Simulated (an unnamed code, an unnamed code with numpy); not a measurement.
# Na2S: the band gap under zero-point and thermal motion, part 4 of 5

Wanted: the zero-point renormalisation and temperature dependence of the gap of Na2S.

unnamed code; DFT PBEsol, scalar-relativistic, plane waves, PAW; PAW set soft_1.

So far. Step 6 (The crystal at rest): The run ends at a pressure of -0.51 GPa. Step 7 (Displaced supercell, sign 1): The run ends at a pressure of -0.28 GPa, with forces up to 0.57 eV/Å.

The database entry behind the starting cell differs from later determinations by our own check (about 0.15 % long), so it need not match the best structure at ambient conditions.

**8. Displaced supercell, sign -1**

The mirror configuration, which cancels the odd orders.

File input.yaml:

```yaml
crystal:
  lattice:
    - [0.0, 9.8205, 9.8205]
    - [9.8205, 0.0, 9.8205]
    - [9.8205, 9.8205, 0.0]
  atoms:
    - { symbol: Na, position: [0.0799605198, 0.0872155683, 0.077593491] }
    - { symbol: Na, position: [0.4161660803, 0.0865711744, 0.0880287487] }
    - { symbol: Na, position: [0.7587776492, 0.0812219275, 0.0781336377] }
    - { symbol: Na, position: [0.0854318227, 0.419424255, 0.0800562186] }
    - { symbol: Na, position: [0.4263919327, 0.4121628691, 0.0823162339] }
    - { symbol: Na, position: [0.747688385, 0.420516922, 0.0827662773] }
    - { symbol: Na, position: [0.0791382763, 0.7520300175, 0.0833048693] }
    - { symbol: Na, position: [0.4142194775, 0.7438095271, 0.0827858827] }
    - { symbol: Na, position: [0.7471861366, 0.7555892995, 0.077807801] }
    - { symbol: Na, position: [0.089131343, 0.0803467153, 0.419526853] }
    - { symbol: Na, position: [0.4197985822, 0.0770592843, 0.4179619393] }
    - { symbol: Na, position: [0.748798709, 0.0759464185, 0.4173051553] }
    - { symbol: Na, position: [0.0928474943, 0.4125102736, 0.4065612132] }
    - { symbol: Na, position: [0.4147181785, 0.4097462661, 0.4236593927] }
    - { symbol: Na, position: [0.7517847793, 0.413581478, 0.4209557765] }
    - { symbol: Na, position: [0.091168905, 0.7546610214, 0.4096374052] }
    - { symbol: Na, position: [0.4221574114, 0.7492517341, 0.4063751682] }
    - { symbol: Na, position: [0.752817284, 0.7493309497, 0.4186501457] }
    - { symbol: Na, position: [0.0773977809, 0.0957248019, 0.7392973943] }
    - { symbol: Na, position: [0.4098934688, 0.0820755952, 0.7526645714] }
    - { symbol: Na, position: [0.756696942, 0.079609487, 0.75077047] }
    - { symbol: Na, position: [0.0871468108, 0.4151867806, 0.7502314227] }
    - { symbol: Na, position: [0.4073692877, 0.4231555939, 0.7676038753] }
    - { symbol: Na, position: [0.7415011868, 0.4266763168, 0.7546252899] }
    - { symbol: Na, position: [0.0817306174, 0.7492893406, 0.7493303784] }
    - { symbol: Na, position: [0.4201767557, 0.7440405944, 0.757964427] }
    - { symbol: Na, position: [0.7598211594, 0.7448907914, 0.7475872604] }
    - { symbol: Na, position: [0.2528153803, 0.2460680271, 0.2530112274] }
    - { symbol: Na, position: [0.569781873, 0.2447701617, 0.2498800527] }
    - { symbol: Na, position: [0.907403964, 0.2596430472, 0.2518652487] }
    - { symbol: Na, position: [0.2424103099, 0.592548239, 0.2506135622] }
    - { symbol: Na, position: [0.5895613422, 0.5832900646, 0.2430379903] }
    - { symbol: Na, position: [0.9174600191, 0.5956808781, 0.2438564644] }
    - { symbol: Na, position: [0.2449227615, 0.9243877117, 0.2496153356] }
    - { symbol: Na, position: [0.5754277015, 0.9068071667, 0.2589819866] }
    - { symbol: Na, position: [0.9199407934, 0.9089961827, 0.2563090302] }
    - { symbol: Na, position: [0.2608623294, 0.2453911113, 0.5834411908] }
    - { symbol: Na, position: [0.5629751196, 0.2647966275, 0.5880268171] }
    - { symbol: Na, position: [0.9170858019, 0.2522239096, 0.5749403575] }
    - { symbol: Na, position: [0.2384088977, 0.5871894984, 0.5896038632] }
    - { symbol: Na, position: [0.5850297183, 0.5841980131, 0.5783135465] }
    - { symbol: Na, position: [0.9357742687, 0.5844065984, 0.5696315566] }
    - { symbol: Na, position: [0.2498620273, 0.9033027908, 0.5928172895] }
    - { symbol: Na, position: [0.5781099705, 0.9222777866, 0.5947055364] }
    - { symbol: Na, position: [0.909679441, 0.9117512054, 0.5829469283] }
    - { symbol: Na, position: [0.256916552, 0.2537079407, 0.9185892721] }
    - { symbol: Na, position: [0.5912221307, 0.2502043808, 0.9218114971] }
    - { symbol: Na, position: [0.9235473825, 0.2492118335, 0.9143830487] }
    - { symbol: Na, position: [0.2434809303, 0.582050938, 0.9116325337] }
    - { symbol: Na, position: [0.583648163, 0.58366077, 0.9265138409] }
    - { symbol: Na, position: [0.9211369072, 0.5901377646, 0.9094961726] }
    - { symbol: Na, position: [0.2427584409, 0.9175638026, 0.9264633808] }
    - { symbol: Na, position: [0.5839931034, 0.9069916437, 0.9215397918] }
    - { symbol: Na, position: [0.9128318502, 0.9242297846, 0.9204097509] }
    - { symbol: S, position: [-0.0010154675, 6.62724e-05, 0.0026896958] }
    - { symbol: S, position: [0.3329728757, -0.0031775986, 0.0003837382] }
    - { symbol: S, position: [0.6639850023, 0.0031388494, -0.0045964128] }
    - { symbol: S, position: [-0.0045409702, 0.3399606762, -0.0030268952] }
    - { symbol: S, position: [0.332384954, 0.3337140639, 0.0079611397] }
    - { symbol: S, position: [0.6627837674, 0.3326465554, -0.0006043756] }
    - { symbol: S, position: [0.0017376306, 0.6708282711, 0.0004136795] }
    - { symbol: S, position: [0.3343593964, 0.6670654861, -0.0007036318] }
    - { symbol: S, position: [0.6669167157, 0.666452704, -0.0004815518] }
    - { symbol: S, position: [-0.0027811979, -0.0019918445, 0.3333877568] }
    - { symbol: S, position: [0.3330793091, -0.0023397423, 0.3350230981] }
    - { symbol: S, position: [0.6726568025, -0.0097388187, 0.3306643786] }
    - { symbol: S, position: [-0.0065300699, 0.3320952257, 0.3378647722] }
    - { symbol: S, position: [0.332172759, 0.3263739693, 0.3382547189] }
    - { symbol: S, position: [0.6695281429, 0.3310680583, 0.3225223119] }
    - { symbol: S, position: [0.0009983714, 0.6690762168, 0.3249142141] }
    - { symbol: S, position: [0.3373764172, 0.6574607848, 0.3351201532] }
    - { symbol: S, position: [0.664380206, 0.6616403036, 0.3375610301] }
    - { symbol: S, position: [-0.0013188554, -0.0049129916, 0.6719999682] }
    - { symbol: S, position: [0.3381029051, -0.0035601758, 0.6670991012] }
    - { symbol: S, position: [0.6655526932, 0.0024243399, 0.6656182194] }
    - { symbol: S, position: [0.0046802675, 0.331931472, 0.6622302366] }
    - { symbol: S, position: [0.3327946691, 0.3434676874, 0.660555632] }
    - { symbol: S, position: [0.6600626399, 0.3402402761, 0.6701247974] }
    - { symbol: S, position: [0.0055948287, 0.6635549993, 0.6624631481] }
    - { symbol: S, position: [0.3362525037, 0.6637646145, 0.6647017698] }
    - { symbol: S, position: [0.6699906641, 0.676478942, 0.6592591271] }
kpoints:
  mp_grid: { grid: [1, 1, 1] }
hamiltonian:
  xc: pbesol
  pseudopotentials: { kind: paw, paw: { folder: soft_1 }, xc_functional: pbe }
scf:
  occupations: { method: gaussian, width: 0.01 }
  n_extra_bands: 20
output:
  forces: true
  stress: true
  eigenvalues: true
  eigenstates: { kpoints: [[0.0, 0.0, 0.0], [0.0, 0.0, 0.0]] }
```

On the command line:

```
> dft run input.yaml --threads 4 --pin off --max-ram 10240MiB --backend cpu --events-out ev --progress --plain --runs-dir out
```

Numbers of over 12 decimals in the logs are rounded to 6 here.

Output:

```text
[...]
Crystal: 81 atoms, lattice volume = 1894.222 Å³
Basis set: ecut = 420 eV, 37117 PW (Γ), exchange–correlation on 192×192×192 points (8 copies of the dense FFT grid, shifted against one another)
Bands: 344, of which v1, the nominal top of the filled ones, is band 324 counted from 1 (323 counted from 0)
Symmetry: 1 space group operations
[...]
k-points: 1
[...]
atom  81  S     -0.00788633     0.32391234    -0.28154985
  max |Σ_I F_I| component: 4.90e-5 eV/Å
--- Stress (GPa, compression-positive) ---
       -0.274746      -0.027356      -0.040887
       -0.027356      -0.273112       0.085551
       -0.040887       0.085551      -0.286321
  P = ⅓ Tr σ = -0.2781 GPa (-2.781 kbar)
--- Band table (eV) ---
  k-point 0: bands = [... 320 lower, 1.9367, 1.9607, 1.9961, 2.0207, 4.2305, 5.7797, 5.8555, 5.8828, ... 16 higher]
[key lines of the parts left out:]
SCF converged after 9 iterations
Free energy (F): -103673.706856 eV
Fermi energy:    3.125582 eV
```

It took 3 min on 4 threads of Arm Neoverse V1, shared host; peak memory 7.2 GiB; 12 min of CPU time.

Numbers from this step:

```yaml
free_energy: -103673.7069 eV
pressure: -0.2781 GPa
energy_per_atom: -1279.9223 eV
```

From the run's Fermi level; bands 1 to 324 are filled. Levels at the listed points:

| k1 | k2 | k3 | band 322 (eV) | band 323 (eV) | band 324 (eV) | band 325 (eV) | band 326 (eV) | band 327 (eV) |
| --- | --- | --- | --- | --- | --- | --- | --- | --- |
| 0 | 0 | 0 | -1.165 | -1.129 | -1.105 | 1.105 | 2.654 | 2.73 |
| 0 | 0 | 0 | -1.165 | -1.129 | -1.105 | 1.105 | 2.654 | 2.73 |

The run ends at a pressure of -0.28 GPa, with forces up to 0.66 eV/Å.

**9. The gap's renormalisation**

Each thermal configuration displaces all atoms of the supercell along all modes at once, with r.m.s. amplitudes and random signs, and is paired with its mirror image. A pair's edges are averaged and taken against the cell at rest. The pairs give the spread. Only the first pair of displaced runs is shown.

This step: DFT PBEsol, scalar-relativistic, plane waves, PAW; PAW set soft_1 (unnamed code with numpy post-processing).

This step gave:

| Item | Value |
| --- | --- |
| gap at rest | 2.345 eV |
| modes left out | 0 |
| atoms | 81 |
| zero point renormalisation | -90.8 meV |
| Fröhlich term left out | -182.2 meV at 0 K: isotropic Froehlich term of the waves longer than the supercell, not in the shifts above |

Fixed cell; edges from the mean electrostatic potential; means over the degenerate sets; no Froehlich term for waves longer than the supercell. Renormalisation, by row:

| T (K) | pairs of lines | gap shift (meV) | standard error (meV) | valence edge (meV) | conduction edge (meV) | potential energy (meV/atom) | harmonic value (meV/atom) | pressure change (GPa) |
| --- | --- | --- | --- | --- | --- | --- | --- | --- |
| 0 | 3 | -90.8 | 6 | 73.8 | -17 | 15.39 | 15.24 | 0.23 |
| 300 | 3 | -190.3 | 11.4 | 146.8 | -43.5 | 41.51 | 40.44 | 0.6 |
| 600 | 3 | -330 | 16 | 247.3 | -82.7 | 81.84 | 77.68 | 1.17 |

Electron-phonon part at fixed cell. Table of gap by temperature:

| temperature (K) | gap (eV) |
| --- | --- |
| 0 | 2.25 |
| 300 | 2.15 |
| 600 | 2.02 |

**10. Another volume, V/V0 0.985**

A slightly different volume, for the modes' and the gap's change with it.

This step: DFT PBEsol, scalar-relativistic, plane waves, PAW; PAW set soft_1 (unnamed code).

System of this step: Na2S. It takes space group Fm-3m (No. 225, cubic). Conventional cell: a = 6.514 Å, b = 6.514 Å, c = 6.514 Å, α = 90.00°, β = 90.00°, γ = 90.00°. Na has 4 S at 2.82 Å nearest. S has 8 Na at 2.82 Å nearest. Farther neighbours and most contacts between anions are not listed.

File input.yaml:

```yaml
crystal:
  lattice:
    - [0.0, 3.2570499736, 3.2570499736]
    - [3.2570499736, 0.0, 3.2570499736]
    - [3.2570499736, 3.2570499736, 0.0]
  atoms:
    - { symbol: Na, position: [0.25, 0.25, 0.25] }
    - { symbol: Na, position: [0.75, 0.75, 0.75] }
    - { symbol: S, position: [0.0, 0.0, 0.0] }
kpoints:
  mp_grid: { grid: [9, 9, 9] }
hamiltonian:
  xc: pbesol
  pseudopotentials: { kind: paw, paw: { folder: soft_1 }, xc_functional: pbe }
scf:
  occupations: { method: fixed }
output:
  forces: true
  stress: true
  eigenvalues: true
```

Output:

```text
[...]
Crystal: 3 atoms, lattice volume = 69.104 Å³
Basis set: ecut = 420 eV, 1363 PW (Γ), exchange–correlation on 64×64×64 points (8 copies of the dense FFT grid, shifted against one another)
Bands: 16, of which v1, the nominal top of the filled ones, is band 12 counted from 1 (11 counted from 0)
Symmetry: 48 space group operations
[...]
k-points: 35 of 729
[...]
SCF iter   1: F=—  HF=-3840.097201 eV  |F-HF|=—  |Δ(HF+E_count)|=         —  Δρ=3.80e-2  dr2=7.12e-1  ethr=3.10e-3  ⟨swp⟩=5.0  Hψ=2815  notcnv=0  defer=60
[...]
SCF iter   8: F=-3839.846252 eV  HF=-3839.846252 eV  |F-HF|=1.07e-10  |Δ(HF+E_count)|=   2.03e-8  Δρ=5.72e-7  dr2=4.33e-10  ethr=4.17e-10  ⟨swp⟩=8.2  Hψ=2656  notcnv=0
SCF 1 converged in 8 iterations: F = -3839.846252 eV  dr2 = 4.33e-10
[...]
SCF converged after 8 iterations
Free energy (F): -3839.846252 eV
[...]
Internal energy: -3839.846252 eV  (E = F + TS)
E sigma→0 (E₀):  -3839.846252 eV
Fermi energy:    1.962844 eV
[...]
--- Stress (GPa, compression-positive) ---
       -0.167371       0.000000      -0.000000
        0.000000      -0.167371       0.000000
       -0.000000      -0.000000      -0.167371
  P = ⅓ Tr σ = -0.1674 GPa (-1.674 kbar)
--- Band table (eV; the first three rows and the last of 35) ---
  k-point 0: bands = [... 8 lower, -8.1780, 1.9628, 1.9628, 1.9628, 4.3721, 9.6464, 9.6464, 9.6464]
  k-point 1: bands = [... 8 lower, -8.1493, 1.6433, 1.9461, 1.9461, 4.7735, 9.4729, 9.7284, 9.7284]
  k-point 2: bands = [... 8 lower, -8.0753, 1.0636, 1.9050, 1.9050, 5.5564, 9.0786, 9.6369, 9.6369]
  k-point 34: bands = [... 8 lower, -7.8471, 0.7908, 1.0268, 1.4224, 6.6634, 8.8363, 8.9821, 9.7818]
```

Run time: 0.81 s. Hardware: 4 threads; peak memory 0.32 GiB; 2.6 s of CPU time.

Numbers from this step:

* free energy: -3839.8463 eV
* pressure: -0.1674 GPa
* energy per atom: -1279.9488 eV
* volume per atom: 23.03 Å³/atom
* gap on the ground-state mesh: 2.409 eV
* direct gap on the ground-state mesh: 2.409 eV

At this level the gap is 2.41 eV on the k-mesh of the self-consistent run, which can miss the band edges.

**11. Band edges at this volume, V/V0 0.985**

input.yaml, the sections that differ from step 10:

```yaml
scf:
  occupations: { method: gaussian, width: 0.01 }
  n_extra_bands: 9
output:
  eigenvalues: true
  eigenstates: { kpoints: [[0.0, 0.0, 0.0], [0.0, 0.0, 0.0]] }
checkpoint:
  read: start.run
  write: ck
  compress: false
  write_wavefunctions: false
  write_every: 100000
# crystal, kpoints, hamiltonian: as in step 10
```

Output:

```text
[...]
Crystal: 3 atoms, lattice volume = 69.104 Å³
Basis set: ecut = 420 eV, 1363 PW (Γ)
Bands: 21, of which v1, the nominal top of the filled ones, is band 12 counted from 1 (11 counted from 0)
Symmetry: 48 space group operations
[...]
k-points: 35 of 729
[...]
SCF iter   3: F=-3839.846296 eV  HF=-3839.846296 eV  |F-HF|=1.19e-10  |Δ(HF+E_count)|=  4.40e-10  Δρ=9.91e-7  dr2=3.99e-10  ethr=5.27e-12  ⟨swp⟩=1.0  Hψ=1737  notcnv=0
SCF 1 converged in 3 iterations: F = -3839.846296 eV  dr2 = 3.99e-10
[...]
SCF converged after 3 iterations
Free energy (F): -3839.846296 eV
[...]
Internal energy: -3839.846296 eV  (E = F + TS)
E sigma→0 (E₀):  -3839.846296 eV
Fermi energy:    3.167502 eV
[...]
--- Band table (eV; the first three rows and the last of 35) ---
  k-point 0: bands = [... 8 lower, -8.1780, 1.9628, 1.9628, 1.9628, 4.3722, 9.6464, 9.6464, 9.6464, ... 5 higher]
  k-point 1: bands = [... 8 lower, -8.1494, 1.6433, 1.9461, 1.9461, 4.7735, 9.4728, 9.7283, 9.7283, ... 5 higher]
  k-point 2: bands = [... 8 lower, -8.0754, 1.0635, 1.9049, 1.9049, 5.5564, 9.0786, 9.6369, 9.6369, ... 5 higher]
  k-point 34: bands = [... 8 lower, -7.8471, 0.7907, 1.0268, 1.4223, 6.6634, 8.8363, 8.9821, 9.7818, ... 5 higher]
```

Run time: 0.92 s. Hardware: 4 threads; peak memory 0.32 GiB; 2.9 s of CPU time.

From the run's Fermi level; bands 1 to 12 are filled. Levels at the listed points:

| k1 | k2 | k3 | band 10 (eV) | band 11 (eV) | band 12 (eV) | band 13 (eV) | band 14 (eV) | band 15 (eV) |
| --- | --- | --- | --- | --- | --- | --- | --- | --- |
| 0 | 0 | 0 | -1.205 | -1.205 | -1.205 | 1.205 | 6.479 | 6.479 |
| 0 | 0 | 0 | -1.205 | -1.205 | -1.205 | 1.205 | 6.479 | 6.479 |

**12. Phonons, V/V0 0.985**

input.yaml, the sections that differ from step 11:

```yaml
scf:
  occupations: { method: fixed }
output:
  eigenvalues: true
phonons:
  method: dfpt
  qmesh: [3, 3, 3]
  temperatures: { t_max: 1000, t_step: 50 }
  qpath:
    path:
      - [[0.0, 0.0, 0.0], [0.5, 0.0, 0.5], [0.625, 0.25, 0.625]]
      - [[0.375, 0.375, 0.75], [0.0, 0.0, 0.0], [0.5, 0.5, 0.5], [0.5, 0.25, 0.75], [0.5, 0.0, 0.5]]
    npoints: 10
# crystal, kpoints, hamiltonian: as in step 11
# checkpoint: removed
```

Output:

```text
[...]
Crystal: 3 atoms, lattice volume = 69.104 Å³
Basis set: ecut = 420 eV, 1363 PW (Γ), exchange–correlation on 64×64×64 points (8 copies of the dense FFT grid, shifted against one another)
Bands: 16, of which v1, the nominal top of the filled ones, is band 12 counted from 1 (11 counted from 0)
Symmetry: 48 space group operations
k-points: 35 of 729
[...]
ω (cm⁻¹)  modes    IR ((D/Å)²/amu)
[...]
282.91      1             4.4891
  optical modes at Γ + LO–TO along q̂ = [0.0000, 0.0000, 1.0000]:
      ω (cm⁻¹)  modes    IR ((D/Å)²/amu)
        187.18      3             0.0000
        202.53      2             8.9783
        282.91      1             4.4891
--- Phonons (arbitrary-q DFPT): 4 irreducible q on the 3×3×3 mesh ---
[...]
interpolated dispersion: 63 rows × 9 modes
[...]
[key lines of the parts left out:]
SCF converged after 9 iterations
Free energy (F): -3839.846252 eV
Fermi energy:    1.962826 eV
```

The job ended after 1.7 min (4 threads; peak memory 1.2 GiB; 6.8 min of CPU time).

(Continued in part 5 of 5.)

[Launcher and loader lines and one remark on files are left out of these logs.]

[Logs are printed without paths, hosts, clocks, repeated set-up lines and the standing remarks that a program may print on its own settings, such as how far it seeks lower states.]

[Hosts, paths, dates, database ids (printed as entryN), source tags and the programs' standing remarks are cut or masked in the printed files.]
